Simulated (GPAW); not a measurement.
# GaN: plasmons and their dispersion

What would EELS show for GaN at finite q?

Method: DFT, PBE, plane-wave PAW (GPAW data sets), scalar-relativistic, RPA, finite momentum transfer, in GPAW 26.7.0.

### 1. The structure

It takes space group F-43m (No. 216, cubic). Conventional cell: a = 4.507 Å, b = 4.507 Å, c = 4.507 Å, α = 90.00°, β = 90.00°, γ = 90.00°. Nearest to Ga lie 4 N at 1.95 Å. Nearest to N lie 4 Ga at 1.95 Å. Farther neighbours and most contacts between anions are not listed.

### 2. Ground state

The self-consistent density comes first; it also tells whether there is a gap, which decides the occupations and the need for a Drude term.

This step: DFT, PBE, plane-wave PAW (GPAW data sets), scalar-relativistic, ground state (GPAW 26.7.0).

gs.py

```python
from ase import Atoms
from ase.dft.bandgap import bandgap
from gpaw import GPAW, PW, FermiDirac

atoms = Atoms(['Ga', 'N'],
              cell=[[0.000000000000, 2.253500607500, 2.253500607500],
                    [2.253500607500, 0.000000000000, 2.253500607500],
                    [2.253500607500, 2.253500607500, 0.000000000000]],
              scaled_positions=[[0.000000000000, 0.000000000000, 0.000000000000],
                                [0.250000000000, 0.250000000000, 0.250000000000]],
              pbc=[True, True, True])
atoms.calc = GPAW(mode=PW(500), xc='PBE', kpts={'size': (10, 10, 10), 'gamma': True},
                  occupations=FermiDirac(0.05), maxiter=150, txt='gs.txt')
print('energy (eV)', atoms.get_potential_energy())
print('Fermi level (eV)', atoms.calc.get_fermi_level())
print('valence electrons', atoms.calc.get_number_of_electrons())
print('gap (eV)', bandgap(atoms.calc, output=None)[0])
print('direct gap (eV)', bandgap(atoms.calc, direct=True, output=None)[0])
atoms.calc.write('gs.gpw')
```

Started as:

```bash
> OMP_NUM_THREADS=1 python gs.py
```

Numbers of over 12 decimals in the logs are rounded to 6 here.

The program printed:

```text
__  _  _
 | _ |_)|_||  |
 |__||  | ||/\| - 26.7.0

Versions:
  Python: 3.12.14
  ASE:    3.29.0
  Numpy:  2.5.5
  Scipy:  1.18.1
  Libxc:  7.0.0

Input parameters:
  mode=PW(ecut=500.0),
  kpts=MonkhorstPack(size=(10, 10, 10), gamma=True),
  maxiter=150,
  occupations=Occupations(name='fermi-dirac', width=0.05, fixmagmom=False),
  xc=XC(name='PBE')

Diagonalizing LCAO Hamiltonian
Converting LCAO to pw mode

[...]
|          1 |         6.454 |     2.000 |
|          2 |         6.454 |     2.000 |
[...]
|          6 |        16.806 |     0.000 |
|          7 |        16.806 |     0.000 |

Gap: 1.709 eV
Transition (v -> c):
  (s=0, k=0, n=3, [0.00, 0.00, 0.00]) -> (s=0, k=0, n=4, [0.00, 0.00, 0.00])
No difference between direct/indirect transitions

--- standard output ---
energy (eV) -11.491207
Fermi level (eV) 7.340592
valence electrons 8.0
gap (eV) 1.709003
direct gap (eV) 1.709003
[key lines of the parts left out:]
Converged in 8 steps
Free energy:     -11.491207
dipole moment: (-12.585885, -12.585885, -12.585885)  # |e|*Ang
```

The job ended after 6.9 s (1 thread of Arm Neoverse V1, shared host; peak memory 0.13 GiB).

This step gave:

| Quantity | Value |
| --- | --- |
| energy | -11.49 eV |
| Fermi energy | 7.341 eV |
| gap on the k-mesh | 1.709 eV |
| direct gap on the mesh | 1.709 eV |
| electrons | 8 |

There is a gap, 1.71 eV on this mesh (points off the mesh can give less).

### 3. Bands for the response

The response needs many more empty bands than the density does.

This step: DFT, PBE, plane-wave PAW (GPAW data sets), scalar-relativistic, bands at fixed density (GPAW 26.7.0).

nscf.py

```python
from ase.dft.bandgap import bandgap
from gpaw import GPAW, FermiDirac

calc = GPAW('gs.gpw').fixed_density(kpts={'size': (18, 18, 18), 'gamma': True}, nbands=32, convergence={'bands': 26},
                                    occupations=FermiDirac(0.001), txt='nscf.txt')
print('gap (eV)', bandgap(calc, output=None)[0])
print('direct gap (eV)', bandgap(calc, direct=True, output=None)[0])
print('top band over the Fermi level (eV)', min(calc.get_eigenvalues(kpt=k)[25] for k in range(len(calc.get_ibz_k_points()))) - calc.get_fermi_level())
calc.write('full.gpw', mode='all')
```

Started as:

```bash
> OMP_NUM_THREADS=1 python nscf.py
```

The program printed:

```text
Diagonalizing LCAO Hamiltonian
Converting LCAO to pw mode
convergence criteria:
- Maximum integral of absolute [eigenst]ate change: 4e-08 eV^2 / valence electron
maximum number of iterations: 150

SCF iterations
|iter     |      energy | eigst |  dens |
|iter:   1||             | +3.48 |       |
|iter:   2||             | +1.74 |       |
|iter:   3||             | -0.51 |       |
[...]
|iter:   7||             | -6.50 |       |
|iter:   8||             | -7.36 |       |
|iter:   9||             | -7.96c|       |
SCF steps: 9
  __  _  _
 | _ |_)|_||  |
 |__||  | ||/\| - 26.7.0

Versions:
  Python: 3.12.14
  ASE:    3.29.0
  Numpy:  2.5.5
  Scipy:  1.18.1
  Libxc:  7.0.0

Input parameters:
  mode=PW(ecut=500.0),
  convergence={'bands': 26},
  gpts=array([18, 18, 18]),
  kpts=MonkhorstPack(size=(18, 18, 18), gamma=True),
  maxiter=150,
  nbands=32,
  occupations=Occupations(name='fermi-dirac', width=0.001, fixmagmom=False),
  parallel={},
  xc=XC(name='PBE')

--- standard output ---
gap (eV) 1.709003
direct gap (eV) 1.709003
top band over the Fermi level (eV) 41.461855
```

Elapsed: 79 s, on 1 thread; peak memory 0.21 GiB.

### 4. Loss at finite momentum

At finite momentum transfer the loss function −Im 1/ε shows plasmons and single-particle transitions.

This step: DFT, PBE, plane-wave PAW (GPAW data sets), scalar-relativistic, RPA, finite momentum transfer (GPAW 26.7.0).

eels.py

```python
import numpy as np
from gpaw.response.df import DielectricFunction

df = DielectricFunction('full.gpw', frequencies={'type': 'nonlinear', 'domega0': 0.03, 'omega2': 8},
                        ecut=60,
                        eta=0.2,
                        nbands=26,
                        txt='df.txt')
for i, q_c in enumerate([[0.0555555556, 0.0000000000, 0.0000000000], [0.1111111111, 0.0000000000, 0.0000000000], [0.1666666667, 0.0000000000, 0.0000000000], [0.2222222222, 0.0000000000, 0.0000000000], [0.3333333333, 0.0000000000, 0.0000000000], [0.3888888889, 0.0000000000, 0.0000000000]]):
    df.get_eels_spectrum(xc='RPA', q_c=np.array(q_c), filename=f'eels_{i}.csv')
```

Started as:

```bash
> OMP_NUM_THREADS=1 python eels.py
```

The program printed:

```text
Using integrator: PointIntegrator
NonLinearFrequencyDescriptor(from 0.000 to 66.562 eV, 500 points)
Nonperiodic BCs:  [False False False]
Using integrator: PointIntegrator
NonLinearFrequencyDescriptor(from 0.000 to 66.562 eV, 500 points)
Nonperiodic BCs:  [False False False]

Calculating chi0 body with:
    Ground state adapter containing:
    Number of spins: 1
    Number of kpoints: 5832
    Number of irreducible kpoints: 195
    Number of completely occupied states: 4
    Number of partially occupied states: 4

    Linear response parametrization:
    q_c: [0.0555555556, 0.0, 0.0]
    Number of frequency points: 500
    Planewave cutoff: 60.0
    Number of bands: 26
    Number of planewaves: 24
    Broadening (eta): 0.2

Integrating chi0 body.

Symmetries of q_c:
    Direct symmetries (Uq -> q): 6
    Indirect symmetries (TUq -> q): 0
In total 6 allowed symmetries.

1140 groups of equivalent kpoints. 80.452675% reduction.

Integral kind: spectral function
```

Elapsed: 2.1 min, on 1 thread; peak memory 0.22 GiB.

Read-outs, printed or worked out from the files:

- centre of weight of the strongest loss peak in the window: 20.97 eV

The loss function −Im 1/ε(q,E) has structure finer than the step of the table below, so its rows give means over 1 eV, whole bins alone (the curve runs from 0 to 36 eV). Peaks (eV: height): q = 0.13 Å⁻¹ 21.5: 2.84; q = 0.27 Å⁻¹ 21.5: 2.66; q = 0.40 Å⁻¹ 21.9: 2.44; q = 0.54 Å⁻¹ 22.2: 2.22; q = 0.80 Å⁻¹ 22.3: 1.70, 25.3: 1.56.

The momentum lies along (-0.58, 0.58, 0.58). Table of loss function −Im 1/ε(q,E) by energy loss; means over each step:

```
energy loss (eV)  q = 0.13 Å⁻¹  q = 0.27 Å⁻¹  q = 0.40 Å⁻¹  q = 0.54 Å⁻¹  q = 0.80 Å⁻¹  q = 0.94 Å⁻¹
               1       0.00239       0.00180       0.00142       0.00116        8.4e-4        7.2e-4
               2        0.0153       0.00737       0.00396       0.00278       0.00179       0.00153
               3        0.0359        0.0292        0.0152       0.00723       0.00352       0.00285
               4        0.0456        0.0434        0.0373        0.0228       0.00681       0.00513
               5        0.0530        0.0518        0.0502        0.0447        0.0174        0.0111
               6        0.0723        0.0689        0.0640        0.0603        0.0378        0.0241
               7         0.109         0.106        0.0970        0.0833        0.0571        0.0417
               8         0.179         0.154         0.129         0.109        0.0768        0.0647
               9         0.177         0.183         0.176         0.157         0.119         0.103
              10         0.201         0.197         0.194         0.192         0.159         0.135
              11         0.226         0.224         0.221         0.215         0.197         0.184
              12         0.196         0.197         0.199         0.205         0.225         0.226
              13         0.236         0.246         0.255         0.253         0.226         0.222
              14         0.297         0.297         0.297         0.299         0.266         0.248
              15         0.416         0.432         0.444         0.454         0.487         0.470
              16         0.593         0.610         0.638         0.662         0.650         0.638
              17         0.863         0.832         0.786         0.748         0.715         0.674
              18          1.16          1.11          1.04         0.970         0.777         0.699
              19          1.77          1.71          1.62          1.49          1.13         0.919
              20          2.55          2.32          2.02          1.72          1.19         0.969
              21          2.74          2.50          2.15          1.79          1.28          1.07
              22          2.48          2.45          2.36          2.12          1.57          1.34
              23          1.70          1.75          1.79          1.77          1.40          1.25
              24          1.46          1.53          1.60          1.62          1.33          1.11
              25          1.26          1.30          1.40          1.50          1.46          1.24
              26         0.860         0.900         0.956          1.04          1.22          1.23
              27         0.629         0.632         0.660         0.721         0.938          1.02
              28         0.411         0.438         0.481         0.547         0.799         0.935
              29         0.299         0.335         0.391         0.465         0.689         0.829
              30         0.319         0.345         0.380         0.432         0.606         0.706
              31         0.389         0.399         0.438         0.493         0.613         0.681
              32         0.435         0.462         0.488         0.521         0.603         0.646
              33         0.373         0.387         0.409         0.433         0.512         0.558
              34         0.347         0.351         0.362         0.383         0.447         0.483
              35         0.360         0.354         0.357         0.372         0.418         0.440
```

### 5. Loss with ALDA

ALDA on top of RPA lets exchange and correlation respond too.

This step: DFT, PBE, plane-wave PAW (GPAW data sets), scalar-relativistic, linear-response TDDFT with the ALDA kernel, finite momentum transfer (GPAW 26.7.0).

Edit eels.py of step 4 so:

```diff
@@ -9,2 +9,2 @@
 for i, q_c in enumerate([[0.0555555556, 0.0000000000, 0.0000000000], [0.1111111111, 0.0000000000, 0.0000000000], [0.1666666667, 0.0000000000, 0.0000000000], [0.2222222222, 0.0000000000, 0.0000000000], [0.3333333333, 0.0000000000, 0.0000000000], [0.3888888889, 0.0000000000, 0.0000000000]]):
-    df.get_eels_spectrum(xc='RPA', q_c=np.array(q_c), filename=f'eels_{i}.csv')
+    df.get_eels_spectrum(xc='ALDA', q_c=np.array(q_c), filename=f'eels_{i}.csv')
```

Started as:

```bash
> OMP_NUM_THREADS=1 python eels.py
```

The program printed:

```text
Using integrator: PointIntegrator
NonLinearFrequencyDescriptor(from 0.000 to 66.562 eV, 500 points)
Nonperiodic BCs:  [False False False]
Using integrator: PointIntegrator
NonLinearFrequencyDescriptor(from 0.000 to 66.562 eV, 500 points)
Nonperiodic BCs:  [False False False]

Calculating chi0 body with:
    Ground state adapter containing:
    Number of spins: 1
    Number of kpoints: 5832
    Number of irreducible kpoints: 195
    Number of completely occupied states: 4
    Number of partially occupied states: 4

    Linear response parametrization:
    q_c: [0.0555555556, 0.0, 0.0]
    Number of frequency points: 500
    Planewave cutoff: 60.0
    Number of bands: 26
    Number of planewaves: 24
    Broadening (eta): 0.2

Integrating chi0 body.

Symmetries of q_c:
    Direct symmetries (Uq -> q): 6
    Indirect symmetries (TUq -> q): 0
In total 6 allowed symmetries.

1140 groups of equivalent kpoints. 80.452675% reduction.

Integral kind: spectral function
```

Elapsed: 2.1 min, on 1 thread; peak memory 0.34 GiB.

This step gave:

| Quantity | Value |
| --- | --- |
| centre of weight of the strongest loss peak in the window | 20.98 eV |

The loss function −Im 1/ε(q,E) has structure finer than the step of the table below, so its rows give means over 2.5 eV, whole bins alone (the curve runs from 0 to 36 eV). Peaks (eV: height): q = 0.13 Å⁻¹ 21.48: 2.92; q = 0.27 Å⁻¹ 21.48: 2.75; q = 0.40 Å⁻¹ 21.89: 2.55; q = 0.54 Å⁻¹ 22.16: 2.32; q = 0.80 Å⁻¹ 22.16: 1.77, 25.13: 1.58.

The momentum lies along (-0.58, 0.58, 0.58). Table of loss function −Im 1/ε(q,E) by energy loss; means over each step:

```
energy loss (eV)  q = 0.13 Å⁻¹  q = 0.27 Å⁻¹  q = 0.40 Å⁻¹  q = 0.54 Å⁻¹  q = 0.80 Å⁻¹  q = 0.94 Å⁻¹
             2.5        0.0245        0.0184        0.0109       0.00573       0.00292       0.00243
             5.0        0.0549        0.0533        0.0507        0.0442        0.0213        0.0140
             7.5         0.144         0.132         0.116         0.101        0.0745        0.0612
            10.0         0.195         0.199         0.202         0.197         0.176         0.159
            12.5         0.213         0.221         0.231         0.237         0.242         0.245
            15.0         0.417         0.435         0.456         0.481         0.507         0.506
            17.5         0.996         0.971         0.944         0.918         0.832         0.765
            20.0          2.45          2.26          2.00          1.72          1.25          1.05
            22.5          2.17          2.17          2.12          1.98          1.53          1.33
            25.0          1.21          1.26          1.33          1.40          1.38          1.25
            27.5         0.536         0.553         0.590         0.657         0.879         0.992
            30.0         0.395         0.418         0.461         0.521         0.678         0.762
            32.5         0.451         0.464         0.480         0.500         0.566         0.605
```

The centre of weight of the strongest loss peak stays at 21.0 eV, at about the same cost with the bands' step included (this step alone took 2.1 min, against 2.1 min).

### 6. Summary of results

* centre of weight of the strongest loss peak in the window (loss at finite momentum, q = 0.13 per Å): 21.0 eV
* centre of weight of the strongest loss peak in the window (loss with ALDA, q = 0.13 per Å): 21.0 eV

**Reading.** The centre of weight of the loss peak changes by under 1 % in “loss with ALDA”. At q = 0.13 Å⁻¹ the loss function has distinct maxima near 21.4 eV and 31.8 eV. Loss at finite momentum: the centre of weight of the main loss peak, taken over the points above half height, moves from 21.0 eV at q = 0.13 Å⁻¹ to 22.8 eV at 0.80 Å⁻¹. Loss with ALDA: the centre of weight of the main loss peak, taken over the points above half height, moves from 21.0 eV at q = 0.13 Å⁻¹ to 22.7 eV at 0.80 Å⁻¹. Heights and fine structure depend on the k-mesh and the broadening typed. The window ends at 36 eV, and stronger loss can lie above it. Excitons are missing, and the PBE gap sets the onset of loss too low as a rule.

[Machine, clock and banner lines and Python warnings are left out of the logs.]

[Logs are printed without paths, hosts, clocks, repeated set-up lines and the standing remarks that a program may print on its own settings, such as how far it seeks lower states.]

[Hosts, paths, dates, database ids (printed as entryN), source tags and the programs' standing remarks are cut or masked in the printed files.]
